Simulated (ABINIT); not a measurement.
# Beyond one shot: Rb3Sb (Fm-3m)

Wanted: G0W0 and self-consistent gaps of Rb3Sb (Fm-3m), with the cost of the cycles.

Calculated with ABINIT 10.8.3; LDA and many-body steps on it, plane waves.

## (1) Starting point

Symmetry: Fm-3m, No. 225, cubic system. Conventional cell: a = 8.863 Å, b = 8.863 Å, c = 8.863 Å, α = 90.00°, β = 90.00°, γ = 90.00°. Nearest to Rb lie 8 Rb at 3.84 Å. Nearest to Rb lie 4 Rb at 3.84 Å and 4 Sb at 3.84 Å. Sb has 8 Rb at 3.84 Å nearest. Farther neighbours are not listed.

The cell and positions are those that the Materials Project relaxed with its own functionals (PBE, PBE+U or r2SCAN), kept fixed. Spin-orbit coupling is left out unless a step names it.

## (2) Empty states on the mesh, 2×2×2 mesh, 154 bands

This step: ABINIT 10.8.3; DFT, LDA, plane waves, norm-conserving pseudopotentials.

The sums over transitions need many empty states on a uniform mesh; this step solves for them.

run.abi

```
acell 3*1.0 Angstrom
rprim 
  0.000000000000 4.431586290100 4.431586290100
  4.431586290100 0.000000000000 4.431586290100
  4.431586290100 4.431586290100 0.000000000000
ntypat 2
znucl 37 51
natom 4
typat 1 1 1 2
xred 
  0.000000000000 0.000000000000 0.000000000000
  0.750000000000 0.750000000000 0.750000000000
  0.250000000000 0.250000000000 0.250000000000
  0.500000000000 0.500000000000 0.500000000000
pp_dirpath "pseudos"
pseudos "Rb.upf, Sb.upf"
ecut 40
ngkpt 2 2 2
nshiftk 1
shiftk 0 0 0
kptopt 1
chksymbreak 0
iscf -2
irdden 1
istwfk *1
nband 154
nbdbuf 14
tolwfr 1e-09
nstep 60
prtvol 0
indata_prefix "in"
outdata_prefix "out"
tmpdata_prefix "tmp"
```

On the command line:

```sh
$ OMP_NUM_THREADS=1 mpirun -n 8 abinit run.abi > log
```

Numbers of over 12 decimals in the logs are rounded to 6 here.

The log of the run:

```text
.Version 10.8.3 of ABINIT. v10.8.2 released Aug 2026.

 Symmetries : space group Fm -3 m (#225); Bravais cF (face-center cubic)
[... echo of the input left out ...]
== DATASET  1 ==================================================================
-   mpi_nproc: 8, omp_nthreads: 1 (-1 if OMP is not activated)
-    --> not optimal distribution: autoparal keyword recommended in input file <--

--- !DatasetInfo
iteration_state: {dtset: 1, }
dimensions: {natom: 4, nkpt: 3, mband: 154, nsppol: 1, nspinor: 1, nspden: 1, mpw: 14211, }
cutoff_energies: {ecut:  40.0, pawecutdg:  -1.0, }
[...]
1.45470    1.45509    1.45509    1.45509    1.45601    1.45601    1.45601    1.49557
   1.49557    1.49557    1.54177    1.54180    1.54190    1.55121    1.55129    1.55164
   1.56763    1.56886
 prteigrs : prtvol=0 or 1, do not print more k-points.

== END DATASET(S) ==============================================================
================================================================================

 -outvars: echo values of variables after computation  --------
            nband         154
             nkpt           3
          spgroup         225
 [... the other variables as echoed above ...]

 Calculation completed.
```

It took 73 s on 8 MPI ranks of Arm Neoverse V2, shared host; peak memory 0.8 GiB; 9.8 min of CPU time.

This step gave:

```yaml
gap: 0.2743 eV
k_of_the_valence_top: 0.5, 0.5, 0
k_of_the_conduction_bottom: 0, 0, 0
least_direct_gap: 0.4400 eV
k_points_computed: 3
lowest_point_of_the_top_converged_band_above_the_valence_top: 37.46 eV
```

On this mesh the gap is 0.274 eV.

The density comes from a self-consistent run that is not shown.

## (3) Screening, 2×2×2 mesh, 140 bands, screening to 106.1 eV

The RPA dielectric matrix is built and inverted for each q.

This step: RPA screening on LDA, plane waves, norm-conserving pseudopotentials.

run.abi, as its differences from that of step 2:

```diff
@@ -22,10 +22,11 @@
 chksymbreak 0
-iscf -2
-irdden 1
 istwfk *1
-nband 154
-nbdbuf 14
-tolwfr 1e-09
-nstep 60
-prtvol 0
+occopt 1
+irdwfk 1
+optdriver 3
+nband 140
+ecuteps 3.9
+inclvkb 2
+awtr 1
+symchi 1
 indata_prefix "in"
```

The log of the run:

```text
.Version 10.8.3 of ABINIT. v10.8.2 released Aug 2026.

 Symmetries : space group Fm -3 m (#225); Bravais cF (face-center cubic)
[... echo of the input left out ...]
== DATASET  1 ==================================================================
-   mpi_nproc: 8, omp_nthreads: 1 (-1 if OMP is not activated)

--- !DatasetInfo
iteration_state: {dtset: 1, }
dimensions: {natom: 4, nkpt: 3, mband: 140, nsppol: 1, nspinor: 1, nspden: 1, mpw: 14211, }
cutoff_energies: {ecut:  40.0, pawecutdg:  -1.0, }
electrons: {nelect:   5.00000000E+01, charge:   0.00000000E+00, occopt:   1.00000000E+00, tsmear:   1.00000000E-02, }

 SCREENING: Calculation of the susceptibility and dielectric matrices

 Based on a program developped by R.W. Godby, V. Olevano, G. Onida, and L. Reining.
 Incorporated in ABINIT by V. Olevano, G.-M. Rignanese, and M. Torrent.
.Using double precision arithmetic ; gwpc =  8

[... cell and pseudopotentials left out ...]
--------------------------------------------------------------------------------

 ==== K-mesh for the wavefunctions ====
 Number of points in the irreducible wedge :     3
[... list of points left out ...]
 Together with 48 symmetry operations and time-reversal symmetry
 yields     8 points in the full Brillouin Zone.

 ==== Q-mesh for the screening function ====
 Number of points in the irreducible wedge :     3
[... list of points left out ...]
 Together with 48 symmetry operations and time-reversal symmetry
 yields     8 points in the full Brillouin Zone.

 setmesh: FFT mesh size selected  =    45x   45x   45
          total number of points  =        91125

 vcoul_init : cutoff-mode = AUXILIARY_FUNCTION
 q-points for optical limit:   1
     1)      0.000010    0.000020    0.000030

- screening: taking advantage of time-reversal symmetry
- Maximum band index for partially occupied states nbvw = 25
- Remaining bands to be divided among processors   nbcw = 115
- Number of bands treated by each node ~14

 Number of electrons calculated from density =   50.0000; Expected =   50.0000
 average of density, n =  0.042566
 r_s =    1.7767
 omega_plasma =   19.9016 [eV]

 calculating chi0 at frequencies [eV] :
  1    0.000000E+00    0.000000E+00
  2    0.000000E+00    1.990162E+01

--------------------------------------------------------------------------------
  q-point number  1        q = ( 0.000000, 0.000000, 0.000000) [r.l.u.]
--------------------------------------------------------------------------------
[... chi0 elements left out ...]
 For q-point:  0.000010 0.000020 0.000030
  dielectric constant = 114.3339
  dielectric constant without local fields = 135.8946

  Average fulfillment of the sum rule on Im[epsilon] for q-point    1 :     56.82  [%]
[... wings left out ...]
  q-point number  2        q = ( 0.500000, 0.000000, 0.000000) [r.l.u.]
--------------------------------------------------------------------------------
[... chi0 elements left out ...]
  Average fulfillment of the sum rule on Im[epsilon] for q-point    2 :     61.86  [%]

 [... 1 further q-points ...]
```

It took 16 s on 8 MPI ranks; peak memory 2.9 GiB.

Numbers from this step:

```yaml
eps_infinity_with_local_fields_on_this_mesh_along_the_program_s_q_direction: 114.3
the_same_without_local_fields: 135.9
plasma_frequency: 19.90 eV
plane_waves_in_the_screening_matrix: 411
```

Local fields lower ε∞ by 16 %. The value itself is an artefact of the mesh, where one narrow direct gap carries too much weight.

## (4) G0W0

The self-energy is evaluated for the states that the input lists, and the levels follow from it, in one-shot runs by the linearised quasiparticle equation.

This step: G0W0 on LDA, plane waves, norm-conserving pseudopotentials.

run.abi, as its differences from that of step 3:

```diff
@@ -25,8 +25,17 @@
 irdwfk 1
-optdriver 3
+optdriver 4
 nband 140
+gwcalctyp 0
+ecutsigx 40
+symsigma 1
+nkptgw 2
+kptgw 
+  0.5000000000 0.5000000000 0.0000000000
+  0.0000000000 0.0000000000 0.0000000000
+bdgw 
+  24 27
+  23 28
 ecuteps 3.9
-inclvkb 2
-awtr 1
-symchi 1
+irdscr 1
+ppmodel 1
 indata_prefix "in"
```

The log of the run:

```text
.Version 10.8.3 of ABINIT. v10.8.2 released Aug 2026.

 Symmetries : space group Fm -3 m (#225); Bravais cF (face-center cubic)
[... echo of the input left out ...]
== DATASET  1 ==================================================================
-   mpi_nproc: 8, omp_nthreads: 1 (-1 if OMP is not activated)

--- !DatasetInfo
iteration_state: {dtset: 1, }
dimensions: {natom: 4, nkpt: 3, mband: 140, nsppol: 1, nspinor: 1, nspden: 1, mpw: 14211, }
cutoff_energies: {ecut:  40.0, pawecutdg:  -1.0, }
electrons: {nelect:   5.00000000E+01, charge:   0.00000000E+00, occopt:   1.00000000E+00, tsmear:   1.00000000E-02, }

 SIGMA: Calculation of the GW corrections

 Based on a program developped by R.W. Godby, V. Olevano, G. Onida, and L. Reining.
 Incorporated in ABINIT by V. Olevano, G.-M. Rignanese, and M. Torrent.
.Using double precision arithmetic ; gwpc =  8

[... cell and pseudopotentials left out ...]
--------------------------------------------------------------------------------

 ==== K-mesh for the wavefunctions ====
 Number of points in the irreducible wedge :     3
[... list of points left out ...]
 Together with 48 symmetry operations and time-reversal symmetry
 yields     8 points in the full Brillouin Zone.

 ==== Q-mesh for screening function ====
 Number of points in the irreducible wedge :     3
[... list of points left out ...]
 Together with 48 symmetry operations and time-reversal symmetry
 yields     8 points in the full Brillouin Zone.

 vcoul_init : cutoff-mode = AUXILIARY_FUNCTION
 q-points for optical limit:   1
     1)      0.000010    0.000020    0.000030
 setmesh: FFT mesh size selected  =    72x   72x   72
          total number of points  =       373248

 Number of electrons calculated from density =   50.0000; Expected =   50.0000
 average of density, n =  0.042566
 r_s =    1.7767
 omega_plasma =   19.9016 [eV]

 === KS Band Gaps ===
  >>>> For spin  1
   Minimum direct gap =   0.4401 [eV], located at k-point      :   0.0000  0.0000  0.0000
   Fundamental gap    =   0.2743 [eV], Top of valence bands at :   0.5000  0.5000  0.0000
                                       Bottom of conduction at :   0.0000  0.0000  0.0000
 SIGMA fundamental parameters:
 PLASMON POLE MODEL  1
 number of plane-waves for SigmaX                14211
 number of plane-waves for SigmaC and W            411
 number of plane-waves for wavefunctions         14211
 number of bands                                   140
 number of independent spin polarizations            1
 number of spinorial components                      1
 number of k-points in IBZ                           3
 number of q-points in IBZ                           3
 number of symmetry operations                      48
 number of k-points in BZ                            8
 number of q-points in BZ                            8
 number of frequencies for dSigma/dE                 9
 frequency step for dSigma/dE [eV]                0.25
 number of omega for Sigma on real axis              0
 max omega for Sigma on real axis  [eV]           0.00
 zcut for avoiding poles [eV]                     0.10

 EPSILON^-1 parameters (SCR file):
 dimension of the eps^-1 matrix on file            411
 dimension of the eps^-1 matrix used               411
 number of plane-waves for wavefunctions         14211
 number of bands                                   140
 number of q-points in IBZ                           3
 number of frequencies                               2
 number of real frequencies                          1
 number of imag frequencies                          1

 matrix elements of self-energy operator (all in [eV])

 Perturbative Calculation

--- !SelfEnergy_ee
iteration_state: {dtset: 1, }
kpoint     : [   0.500,    0.500,    0.000, ]
spin       : 1
KS_gap     :    1.338
QP_gap     :    1.857
Delta_QP_KS:    0.519
data: !SigmaeeData |
     Band     E0 <VxcDFT>   SigX SigC(E0)      Z dSigC/dE  Sig(E)    E-E0       E
       24   2.139 -10.399 -11.729   1.365   0.767  -0.303 -10.373   0.026   2.165
       25   2.139 -10.399 -11.729   1.365   0.767  -0.303 -10.373   0.026   2.165
       26   3.477  -7.506  -3.439  -3.380   0.795  -0.259  -6.960   0.545   4.022
       27   3.736  -7.428  -3.218  -3.456   0.793  -0.260  -6.829   0.599   4.335

--- !SelfEnergy_ee
iteration_state: {dtset: 1, }
kpoint     : [   0.000,    0.000,    0.000, ]
spin       : 1
KS_gap     :    0.440
QP_gap     :    1.047
Delta_QP_KS:    0.607
data: !SigmaeeData |
     Band     E0 <VxcDFT>   SigX SigC(E0)      Z dSigC/dE  Sig(E)    E-E0       E
       23   1.973 -10.096 -11.368   1.325   0.768  -0.302 -10.055   0.041   2.014
       24   1.973 -10.096 -11.368   1.325   0.768  -0.302 -10.055   0.041   2.014
       25   1.973 -10.096 -11.368   1.325   0.768  -0.302 -10.055   0.041   2.014
       26   2.413  -8.104  -4.066  -3.221   0.794  -0.259  -7.455   0.648   3.061
       27   4.308  -7.531  -3.343  -3.384   0.796  -0.256  -6.891   0.640   4.948
       28   4.308  -7.531  -3.343  -3.384   0.796  -0.256  -6.891   0.640   4.948

== END DATASET(S) ==============================================================
================================================================================

 -outvars: echo values of variables after computation  --------
           etotal      0.0000000000E+00
            nband         140
             nkpt           3
          spgroup         225
 [... the other variables as echoed above ...]

 Calculation completed.
```

Wall time 8.4 s (8 MPI ranks); peak memory 2.8 GiB.

This step gave:

```
G0W0 gap on the points computed              : 0.8960 eV
starting gap on the mesh                     : 0.2743 eV
k of the valence top                         : 0.5, 0.5, 0
k of the conduction bottom                   : 0, 0, 0
Z at the valence top                         : 0.767
Z at the conduction bottom                   : 0.794
least direct G0W0 gap on the computed points : 1.047 eV
```

The gap on the mesh goes from 0.27 eV to 0.90 eV, a correction of +0.62 eV.

## (5) evGW0, cycle 1

This step: evGW0 on LDA, plane waves, norm-conserving pseudopotentials.

run.abi, as its differences from that of step 4:

```diff
@@ -27,12 +27,14 @@
 nband 140
-gwcalctyp 0
+gwcalctyp 10
 ecutsigx 40
 symsigma 1
-nkptgw 2
+nkptgw 3
 kptgw 
+  0.0000000000 0.0000000000 0.0000000000
+  0.5000000000 0.0000000000 0.0000000000
   0.5000000000 0.5000000000 0.0000000000
-  0.0000000000 0.0000000000 0.0000000000
 bdgw 
-  24 27
-  23 28
+  22 31
+  22 31
+  22 31
 ecuteps 3.9
```

The log of the run:

```text
.Version 10.8.3 of ABINIT. v10.8.2 released Aug 2026.

 Symmetries : space group Fm -3 m (#225); Bravais cF (face-center cubic)
[... echo of the input left out ...]
== DATASET  1 ==================================================================
-   mpi_nproc: 8, omp_nthreads: 1 (-1 if OMP is not activated)

--- !DatasetInfo
iteration_state: {dtset: 1, }
dimensions: {natom: 4, nkpt: 3, mband: 140, nsppol: 1, nspinor: 1, nspden: 1, mpw: 14211, }
cutoff_energies: {ecut:  40.0, pawecutdg:  -1.0, }
electrons: {nelect:   5.00000000E+01, charge:   0.00000000E+00, occopt:   1.00000000E+00, tsmear:   1.00000000E-02, }

 SIGMA: Calculation of the GW corrections

 Based on a program developped by R.W. Godby, V. Olevano, G. Onida, and L. Reining.
 Incorporated in ABINIT by V. Olevano, G.-M. Rignanese, and M. Torrent.
.Using double precision arithmetic ; gwpc =  8

[... cell and pseudopotentials left out ...]
--------------------------------------------------------------------------------

 ==== K-mesh for the wavefunctions ====
 Number of points in the irreducible wedge :     3
[... list of points left out ...]
 Together with 48 symmetry operations and time-reversal symmetry
 yields     8 points in the full Brillouin Zone.

 ==== Q-mesh for screening function ====
 Number of points in the irreducible wedge :     3
[... list of points left out ...]
 Together with 48 symmetry operations and time-reversal symmetry
 yields     8 points in the full Brillouin Zone.

 vcoul_init : cutoff-mode = AUXILIARY_FUNCTION
 q-points for optical limit:   1
     1)      0.000010    0.000020    0.000030
 setmesh: FFT mesh size selected  =    72x   72x   72
          total number of points  =       373248

 Number of electrons calculated from density =   50.0000; Expected =   50.0000
[...]
--- !SelfEnergy_ee
iteration_state: {dtset: 1, }
kpoint     : [   0.500,    0.000,    0.000, ]
spin       : 1
KS_gap     :    2.539
QP_gap     :    3.116
Delta_QP_KS:    0.578
data: !SigmaeeData |
     Band     E_DFT   <VxcDFT>   E(N-1)  <Hhartree>   SigX  SigC[E(N-1)]    Z     dSigC/dE  Sig[E(N)]  DeltaE  E(N)_pert E(N)_diago
[...]
--- !SelfEnergy_ee
iteration_state: {dtset: 1, }
kpoint     : [   0.500,    0.500,    0.000, ]
spin       : 1
KS_gap     :    1.338
QP_gap     :    1.857
Delta_QP_KS:    0.519
data: !SigmaeeData |
     Band     E_DFT   <VxcDFT>   E(N-1)  <Hhartree>   SigX  SigC[E(N-1)]    Z     dSigC/dE  Sig[E(N)]  DeltaE  E(N)_pert E(N)_diago
[...]
30     6.074    -8.518     6.074    14.592    -3.486    -3.773     0.792    -0.262    -7.520     0.998     7.072     7.333
       31     6.074    -8.518     6.074    14.592    -3.486    -3.773     0.792    -0.262    -7.520     0.998     7.072     7.333

 New Fermi energy :        9.927101E-02 Ha ,    2.701302E+00 eV

 === QP Band Gaps ===
  >>>> For spin  1
   Minimum direct gap =   1.2031 [eV], located at k-point      :   0.0000  0.0000  0.0000
   Fundamental gap    =   1.0565 [eV], Top of valence bands at :   0.5000  0.5000  0.0000
                                       Bottom of conduction at :   0.0000  0.0000  0.0000

 writing QP data on file : out_QPS

 Convergence of QP corrections
 >>>>> For spin  1 <<<<<
.  kptgw no:  1; Maximum DeltaE = (   0.000   0.000) for band index:  1
.  kptgw no:  2; Maximum DeltaE = (   0.000   0.000) for band index: 10
.  kptgw no:  3; Maximum DeltaE = (   0.717  -0.002) for band index:  9

== END DATASET(S) ==============================================================
================================================================================

 -outvars: echo values of variables after computation  --------
           etotal      0.0000000000E+00
            nband         140
             nkpt           3
          spgroup         225
 [... the other variables as echoed above ...]

 Calculation completed.
```

The job ended after 20 s (8 MPI ranks; peak memory 3.6 GiB; 2.7 min of CPU time).

Numbers from this step:

- quasiparticle gap on the points computed: 1.057 eV
- gap of the density functional on the mesh: 0.2743 eV
- k of the valence top: 0.5, 0.5, 0
- k of the conduction bottom: 0, 0, 0
- Z at the valence top: 0.767
- Z at the conduction bottom: 0.794
- least direct quasiparticle gap on the computed points: 1.204 eV

Against G0W0 in ABINIT (2×2×2 mesh, 140 bands, screening to 106.1 eV, Godby-Needs plasmon pole), the gap moves by +0.161 eV. This first cycle still uses the starting levels; it takes the full correction, at all points of the mesh, and its linearised value is 0.896 eV.

## (6) evGW0, cycle 2

The corrected levels of the last cycle go back in.

run.abi, as its differences from that of step 5:

```diff
@@ -42,2 +42,3 @@
 ppmodel 1
+irdqps 1
 indata_prefix "in"
```

The log of the run:

```text
.Version 10.8.3 of ABINIT. v10.8.2 released Aug 2026.

 Symmetries : space group Fm -3 m (#225); Bravais cF (face-center cubic)
[... echo of the input left out ...]
== DATASET  1 ==================================================================
-   mpi_nproc: 8, omp_nthreads: 1 (-1 if OMP is not activated)

--- !DatasetInfo
iteration_state: {dtset: 1, }
dimensions: {natom: 4, nkpt: 3, mband: 140, nsppol: 1, nspinor: 1, nspden: 1, mpw: 14211, }
cutoff_energies: {ecut:  40.0, pawecutdg:  -1.0, }
[...]
Convergence of QP corrections
 >>>>> For spin  1 <<<<<
.  kptgw no:  1; Maximum DeltaE = (   0.000   0.000) for band index:  1
.  kptgw no:  2; Maximum DeltaE = (     NaN     NaN) for band index:  1
.  kptgw no:  3; Maximum DeltaE = (   0.000   0.000) for band index:  1

== END DATASET(S) ==============================================================
================================================================================

 -outvars: echo values of variables after computation  --------
           etotal      0.0000000000E+00
            nband         140
             nkpt           3
          spgroup         225
 [... the other variables as echoed above ...]

 Calculation completed.
```

It took 20 s on 8 MPI ranks; peak memory 3.6 GiB.

Numbers from this step:

* quasiparticle gap on the points computed: 0.968 eV
* gap of the density functional on the mesh: 0.2743 eV
* k of the valence top: 0.5, 0.5, 0
* k of the conduction bottom: 0, 0, 0
* least direct quasiparticle gap on the computed points: 1.119 eV

Against the cycle before, the gap moves by −0.089 eV.

(Part 1 of 3 ends here.)

[Paths, hosts, dates, memory and timing lines, banners, echoed tables and standing remarks are left out of the program output.]

[Logs are printed without paths, hosts, clocks, repeated set-up lines and the standing remarks that a program may print on its own settings, such as how far it seeks lower states.]

[Runs of the session that timed out or met a known fault of the program may be left out.]

[Hosts, paths, dates, database ids (printed as entryN), source tags and the programs' standing remarks are cut or masked in the printed files.]

[G0W0 gaps are taken among the corrected bands and points alone; a level outside them can change the order at an edge.]

[Where the unnamed code stands beside ABINIT at settings called matched, ABINIT's density can come from a denser mesh and the files from another edition; pairs whose starting gaps differed by over 0.03 eV were left out, so agreement reads better than it is.]
